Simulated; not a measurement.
### Collinear magnetic orders of GdGe2

It takes space group I4_1/amd (No. 141, tetragonal). Conventional cell: a = 4.011 Å, b = 4.011 Å, c = 16.379 Å, α = 90.00°, β = 90.00°, γ = 90.00°. Nearest to Gd lie 12 Ge at 3.12 to 3.45 Å. Nearest to Ge lie 3 Ge at 2.51 to 2.58 Å and 6 Gd at 3.12 to 3.45 Å. Farther neighbours are not listed.

```
Gd Ge
1.0
    -2.00559    2.00559    8.18960
     2.00559   -2.00559    8.18960
     2.00559    2.00559   -8.18960
Gd Ge
2 4
Direct
  0.75000 0.25000 0.50000
  0.00000 0.00000 0.00000
  0.17116 0.67116 0.50000
  0.57884 0.57884 0.00000
  0.32884 0.82884 0.50000
  0.42116 0.42116 0.00000
```

```
method                            : PBEsol with U = 6 eV on Gd f; plane-wave spin-polarised DFT, collinear, default PAW files, self-consistent single point (and 2 further levels or steps)
program                           : unnamed code
settings of one run               : cutoff 420 eV, 14×14×14 k-mesh, Fermi-Dirac occupations, smearing width 0.1 eV, start orbitals atoms, PAW set soft 2
cost                              : 7 runs, 29 min in all on 4 threads of Arm Neoverse V1, shared host (the runs of this entry)
notes                             : In doubt: couplings from runs with rigid moments are approximate, which bears on exchange couplings and what follows from them. The program’s warnings: filled band counts differ across k points. Functional: PBEsol with U = 6 eV on Gd f. The cell is a computed entry of a database, at its computed volume; whether it is the phase that this substance takes at low temperature was not checked, so the results belong to this structure alone. The 4f shell is half filled, so it carries no orbital moment to first order. A coupling run on the lowest state with moments reads a negative rotation (-0.83 meV a cell at q = (0.29, -0.29, 0.29) of its cell, a point of a coarse mesh), so another order, collinear or not, may lie lower; [rest of the remark cut]
lowest state found                : antiferromagnetic (initial antiferro +−)
largest site moment in that state : 7.12 μB
net moment a cell in that state   : 0 μB
next state                        : ferromagnetic, 11.5 meV a magnetic atom higher
```

Of the runs that finished, the antiferromagnetic state from the start «antiferro +−» lies lowest, with moments up to 7.12 μB, 12 meV a magnetic atom below the next, a ferromagnetic state. The moments on Gd change by no more than 1 % between the orders, so they keep their size.

[Logs and program files are shortened in this print: banners, set-up blocks, solver, clock and traceback lines can be left out without a mark of their own.]

[Logs are printed without paths, hosts, clocks, repeated set-up lines and the standing remarks that a program may print on its own settings, such as how far it seeks lower states.]

[Hosts, paths, dates, database ids (printed as entryN), source tags and the programs' standing remarks are cut or masked in the printed files.]

[Where a cell is said to come from a database of computed structures, the database is the Materials Project.]
